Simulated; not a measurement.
## Band gap of BaZrO3 (Pm-3m) from density functionals to GW

Aim: the gap of BaZrO3 (Pm-3m) at several levels of theory on one structure, with the time that each takes.

Calculated with an electronic-structure code; density functionals, hybrids and G0W0, plane waves, PAW.

This is a report of a sequence of runs, with most program output left out.

In doubt: masses and optical values from hybrid runs of this build are listed as unsure (step 10), which bears on the screening that GW takes from such a start.

### Step 1. The structure

It takes space group Pm-3m (No. 221, cubic). Conventional cell: a = 4.191 Å, b = 4.191 Å, c = 4.191 Å, α = 90.00°, β = 90.00°, γ = 90.00°. Nearest to Ba lie 12 O at 2.96 Å. Zr has 6 O at 2.10 Å nearest. Nearest to O lie 2 Zr at 2.10 Å and 4 Ba at 2.96 Å. Farther neighbours and most contacts between anions are not listed.

The cell and positions come from the Crystallography Open Database and are kept as given unless a step says otherwise. Spin-orbit coupling is left out unless a step names it. The default PAW set here is soft_2. Its files were made with PBE.

### Step 2. LDA on the 6×6×6 mesh

This step: DFT, LDA, plane waves, PAW.

File input.yaml:

```yaml
crystal:
  lattice:
    - [4.19134, 0.0, 0.0]
    - [0.0, 4.19134, 0.0]
    - [0.0, 0.0, 4.19134]
  atoms:
    - { symbol: Ba, position: [0.0, 0.0, 0.0] }
    - { symbol: Zr, position: [0.5, 0.5, 0.5] }
    - { symbol: O, position: [0.0, 0.5, 0.5] }
    - { symbol: O, position: [0.5, 0.0, 0.5] }
    - { symbol: O, position: [0.5, 0.5, 0.0] }
kpoints:
  mp_grid: { grid: [6, 6, 6] }
  band_path:
    path: [[0.0, 0.0, 0.0], [0.0, 0.5, 0.0], [0.5, 0.5, 0.0], [0.5, 0.5, 0.5]]
    npoints: 1
hamiltonian:
  xc: lda
scf:
  occupations: { method: fixed }
  n_extra_bands: 5
output:
  forces: true
  stress: true
  eigenvalues: true
  write_density: true
  write_potential: true
  elf: true
  volumetric_format: npy
```

On the command line:

```sh
> dft run input.yaml --threads 3 --pin off --max-ram 64512MiB --backend cuda --events-out ev --progress --plain --runs-dir out --devices 1 --max-vram 24GiB  # rebuilt from the run's record
```

Run time: 2.5 s. Hardware: 1 × NVIDIA H100 80GB HBM3 (shared by 3 runs) with 3 threads of AMD EPYC 7R13 (Zen 3), shared host; peak memory 1 GiB.

This step gave:

* pressure: -5.175 GPa
* gap: 3.130 eV
* valence top at: R
* conduction bottom at: Γ
* least direct gap: 3.323 eV

Over mesh and listed points the gap is 3.130 eV, from k = (0.500, 0.500, 0.500) to k = Γ. The least direct gap found is 3.323 eV, at k = Γ. The pressure in this cell is -5 GPa; the cell is kept.

### Step 3. PBE on the 6×6×6 mesh

Levels along a band path and on the mesh show where this functional puts the band edges.

This step: DFT, PBE, plane waves, PAW.

input.yaml, the sections that differ from step 2:

```yaml
kpoints:
  mp_grid: { grid: [6, 6, 6] }
  band_path:
    path:
      - [[0.0, 0.0, 0.0], [0.0, 0.5, 0.0], [0.5, 0.5, 0.0], [0.0, 0.0, 0.0], [0.5, 0.5, 0.5], [0.0, 0.5, 0.0]]
      - [[0.5, 0.5, 0.5], [0.5, 0.5, 0.0]]
    npoints: 10
hamiltonian:
  xc: pbe
scf:
  occupations: { method: fermi_dirac, width: 0.02 }
  n_extra_bands: 5
# crystal, output: as in step 2
```

Run time: 5.4 s. Hardware: 1 × NVIDIA H100 80GB HBM3 (shared by 3 runs) with 3 threads; peak memory 1.1 GiB; 3 s of CPU time.

Numbers from this step:

```yaml
pressure: 4.049 GPa
filled_bands: 20
gap: 3.240 eV
valence_top_at: R
conduction_bottom_at: Γ
least_direct_gap: 3.436 eV
```

Over mesh and path the gap is 3.240 eV, from k = (0.500, 0.500, 0.500) to k = Γ. The least direct gap found is 3.436 eV, at k = Γ. The pressure in this cell is 4 GPa; the cell is kept. PBE against LDA: 3.240 − 3.130 = +0.110 eV, with the same mesh, files and cutoff, and both edges at the same k points.

### Step 4. PBE+SOC on the 6×6×6 mesh

This run has two-component orbitals with spin-orbit coupling.

This step: DFT, PBE with spin-orbit coupling, plane waves, PAW.

input.yaml, the sections that differ from step 3:

```yaml
kpoints:
  mp_grid: { grid: [6, 6, 6] }
  band_path:
    path: [[0.0, 0.0, 0.0], [0.0, 0.5, 0.0], [0.5, 0.5, 0.0], [0.5, 0.5, 0.5]]
    npoints: 1
scf:
  occupations: { method: fixed }
  n_extra_bands: 10
magnetization:
  noncollinear: true
  spin_orbit: true
output:
  forces: true
  stress: true
  eigenvalues: true
# crystal, hamiltonian: as in step 3
```

Elapsed: 3.3 s, on 1 × NVIDIA H100 80GB HBM3 (shared by 3 runs) with 3 threads; peak memory 1.1 GiB.

This step gave:

| Quantity | Value |
| --- | --- |
| pressure | 4.045 GPa |
| gap | 3.210 eV |
| valence top at | R |
| conduction bottom at | Γ |
| least direct gap | 3.369 eV |

Over mesh and listed points the gap is 3.210 eV, from k = (0.500, 0.500, 0.500) to k = Γ. The least direct gap found is 3.369 eV, at k = Γ. The pressure in this cell is 4 GPa; the cell is kept. PBE+SOC against PBE: 3.210 − 3.240 = −0.030 eV, with the same mesh, set of files (read in its fully relativistic form for the spin-orbit run) and cutoff, and both edges at the same k points. The spin-orbit run sees mesh and listed points alone, so its gap is an upper bound: the coupling can move an edge off these points, and the change over the zone, its sign included where it is small, is not known.

### Step 5. r2SCAN on the 6×6×6 mesh

r2SCAN is a meta-GGA: it depends on the kinetic-energy density as well as on the density and its gradient.

This step: DFT, r2SCAN, plane waves, PAW.

Changes to input.yaml since step 4:

```diff
@@ -17,9 +17,6 @@
 hamiltonian:
-  xc: pbe
+  xc: r2scan
 scf:
   occupations: { method: fixed }
-  n_extra_bands: 10
-magnetization:
-  noncollinear: true
-  spin_orbit: true
+  n_extra_bands: 5
 output:
```

Wall time 3.7 s (1 × NVIDIA H100 80GB HBM3 (shared by 3 runs) with 3 threads); peak memory 1.1 GiB; 4 s of CPU time.

Numbers from this step:

- pressure: 1.634 GPa
- gap: 3.758 eV
- valence top at: R
- conduction bottom at: Γ
- least direct gap: 3.974 eV

Over mesh and listed points the gap is 3.758 eV, from k = (0.500, 0.500, 0.500) to k = Γ. The least direct gap found is 3.974 eV, at k = Γ. r2SCAN against PBE: 3.758 − 3.240 = +0.518 eV. The runs also differ in plane-wave cutoff (420 eV and 500 eV), so how much of this comes from the functional alone is not known.

### Step 6. HSE06 on the 4×4×4 mesh

HSE06 mixes in a quarter of exact exchange at short range.

This step: DFT, HSE06, plane waves, PAW.

Changes to input.yaml since step 5:

```diff
@@ -12,3 +12,3 @@
 kpoints:
-  mp_grid: { grid: [6, 6, 6] }
+  mp_grid: { grid: [4, 4, 4] }
   band_path:
@@ -17,3 +17,3 @@
 hamiltonian:
-  xc: r2scan
+  xc: hse06
 scf:
```

It took 19 s on 1 × NVIDIA H100 80GB HBM3 (shared by 3 runs) with 3 threads; peak memory 2 GiB.

Numbers from this step:

| Quantity | Value |
| --- | --- |
| gap | 4.712 eV |
| valence top at | R |
| conduction bottom at | Γ |
| least direct gap | 4.982 eV |
| exact-exchange fraction | 0.25 |

Over mesh and listed points the gap is 4.712 eV, from k = (0.500, 0.500, 0.500) to k = Γ. The least direct gap found is 4.982 eV, at k = Γ. HSE06 against PBE: 4.712 − 3.240 = +1.472 eV. The runs also differ in mesh (6×6×6 and 4×4×4), so how much of this comes from the functional alone is not known. The program's warnings for this run: stress exchange threshold loose; stress scf threshold loose.

### Step 7. PBE0 on the 4×4×4 mesh

PBE0 mixes in a quarter of exact exchange at all distances.

This step: DFT, PBE0, plane waves, PAW.

Changes to input.yaml since step 6:

```diff
@@ -17,3 +17,3 @@
 hamiltonian:
-  xc: hse06
+  xc: pbe0
 scf:
@@ -25 +25,5 @@
   eigenvalues: true
+  write_density: true
+  write_potential: true
+  elf: true
+  volumetric_format: npy
```

The job ended after 17 s (1 × NVIDIA H100 80GB HBM3 (shared by 3 runs) with 3 threads; peak memory 2 GiB).

This step gave:

```
gap                     : 5.466 eV
valence top at          : R
conduction bottom at    : Γ
least direct gap        : 5.729 eV
exact-exchange fraction : 0.25
```

Over mesh and listed points the gap is 5.466 eV, from k = (0.500, 0.500, 0.500) to k = Γ. The least direct gap found is 5.729 eV, at k = Γ. PBE0 against HSE06: 5.466 − 4.712 = +0.754 eV, with the same mesh, files and cutoff, and both edges at the same k points. The program's warnings for this run: stress exchange threshold loose; stress scf threshold loose.

### Step 8. DDH-PBE0 on the 4×4×4 mesh

The input asks for a share of exact exchange of one over the crystal's ε∞, which the program works out first.

This step: DFT, dielectric-dependent PBE0 (fraction 1/eps_inf of PBE), plane waves, PAW.

Changes to input.yaml since step 7:

```diff
@@ -11,2 +11,3 @@
     - { symbol: O, position: [0.5, 0.5, 0.0] }
+  host: atoms
 kpoints:
@@ -17,3 +18,6 @@
 hamiltonian:
-  xc: pbe0
+  xc:
+    exchange: pbe
+    correlation: pbe
+    exx: { coeff: inverse_dielectric }
 scf:
@@ -25,5 +29 @@
   eigenvalues: true
-  write_density: true
-  write_potential: true
-  elf: true
-  volumetric_format: npy
```

Wall time 30 s (1 × NVIDIA H100 80GB HBM3 (shared by 3 runs) with 3 threads); peak memory 2.1 GiB; 43 s of CPU time.

This step gave:

```yaml
gap: 5.057 eV
valence_top_at: R
conduction_bottom_at: Γ
least_direct_gap: 5.309 eV
exact_exchange_fraction: 0.2056
```

Over mesh and listed points the gap is 5.057 eV, from k = (0.500, 0.500, 0.500) to k = Γ. The least direct gap found is 5.309 eV, at k = Γ. DDH-PBE0 against PBE0: 5.057 − 5.466 = −0.409 eV, with the same mesh, files and cutoff, and both edges at the same k points. The program's warnings for this run: stress exchange threshold loose; stress scf threshold loose.

### Step 9. G0W0@PBE, 4×4×4 mesh, 472 empty bands, screening to 200 eV

G0W0 replaces the xc potential by a self-energy built once from the orbitals of the start. Levels are corrected in the window of bands that the input names, at points of the mesh.

This step: G0W0 on PBE, plane waves, PAW.

File input.yaml:

```yaml
crystal:
  lattice:
    - [4.19134, 0.0, 0.0]
    - [0.0, 4.19134, 0.0]
    - [0.0, 0.0, 4.19134]
  atoms:
    - { symbol: Ba, position: [0.0, 0.0, 0.0] }
    - { symbol: Zr, position: [0.5, 0.5, 0.5] }
    - { symbol: O, position: [0.0, 0.5, 0.5] }
    - { symbol: O, position: [0.5, 0.0, 0.5] }
    - { symbol: O, position: [0.5, 0.5, 0.0] }
kpoints:
  mp_grid: { grid: [4, 4, 4] }
hamiltonian:
  xc: pbe
scf:
  occupations: { method: fixed }
gw:
  n_empty_bands: 472
  ecut_chi: 200.0
  qp_bands: [v2, c2]
  qp_kpoints: band_edges
  screening: { model: contour_deformation }
```

Elapsed: 13 s, on 1 × NVIDIA H100 80GB HBM3 (shared by 3 runs) with 3 threads; peak memory 1.6 GiB; 21 s of CPU time.

This step gave:

```yaml
bands_summed: 492
rpa_eps_infinity_on_this_mesh_eigenvalues: 4.734, 4.734, 4.734
plane_waves_in_the_screening_matrix: 461
g0w0_gap_over_the_corrected_points: 4.728 eV
k_of_the_valence_top: -0.5, -0.5, -0.5
k_of_the_conduction_bottom: 0, 0, 0
starting_gap_on_the_mesh: 3.234 eV
z_at_the_valence_top: 0.7417
z_at_the_conduction_bottom: 0.8120
least_direct_g0w0_gap_over_the_corrected_points: 4.978 eV
```

Over 8 of 10 irreducible mesh points the G0W0 gap is 4.728 eV, from k = (-0.500, -0.500, -0.500) to k = Γ. The PBE gap of this run on the mesh is 3.234 eV. The two states that bound the G0W0 gap lie that far apart at the start, so the correction of the gap is 4.728 − 3.234 = +1.494 eV.

### Step 10. G0W0@HSE06, 4×4×4 mesh, 472 empty bands, screening to 200 eV

This step: G0W0 on HSE06, plane waves, PAW.

Changes to input.yaml since step 9:

```diff
@@ -14,3 +14,3 @@
 hamiltonian:
-  xc: pbe
+  xc: hse06
 scf:
```

Wall time 27 s (1 × NVIDIA H100 80GB HBM3 (shared by 3 runs) with 3 threads); peak memory 1.9 GiB.

Numbers from this step:

| Item | Value |
| --- | --- |
| bands summed | 492 |
| RPA ε∞ on this mesh (eigenvalues) | 3.768, 3.768, 3.768 |
| plane waves in the screening matrix | 461 |
| G0W0 gap over the corrected points | 5.316 eV |
| k of the valence top | -0.5, -0.5, -0.5 |
| k of the conduction bottom | 0, 0, 0 |
| starting gap on the mesh | 4.713 eV |
| Z at the valence top | 0.7784 |
| Z at the conduction bottom | 0.8401 |
| least direct G0W0 gap over the corrected points | 5.602 eV |

Over 8 of 10 irreducible mesh points the G0W0 gap is 5.316 eV, from k = (-0.500, -0.500, -0.500) to k = Γ. The HSE06 gap of this run on the mesh is 4.713 eV. The two states that bound the G0W0 gap lie that far apart at the start, so the correction of the gap is 5.316 − 4.713 = +0.603 eV. G0W0@HSE06 against G0W0@PBE with 492 bands: 5.316 − 4.728 = +0.588 eV, with the same mesh, files and cutoffs, and both edges at the same k points.

[end of part 1 of 2]

[Paths, hosts, dates, memory and timing lines, banners, echoed tables and standing remarks are left out of the program output.]

[Logs are printed without paths, hosts, clocks, repeated set-up lines and the standing remarks that a program may print on its own settings, such as how far it seeks lower states.]

[Runs of the session that timed out or met a known fault of the program may be left out.]

[Cells called generated may have been cut or substituted from an entry of the Crystallography Open Database or the Materials Project.]

[Hosts, paths, dates, database ids (printed as entryN), source tags and the programs' standing remarks are cut or masked in the printed files.]

[Where an RPA ε∞ is given, it is that of the G0W0 mesh and is not shown converged in it. Names of k-points follow the symmetry that the program found, which can be lower than the space group named. Band edges on a path are those of the sampled points; other points can move an edge, and change direct to indirect where valleys lie close.]

[Hybrid gaps are those of their k-mesh and are not shown converged in it.]
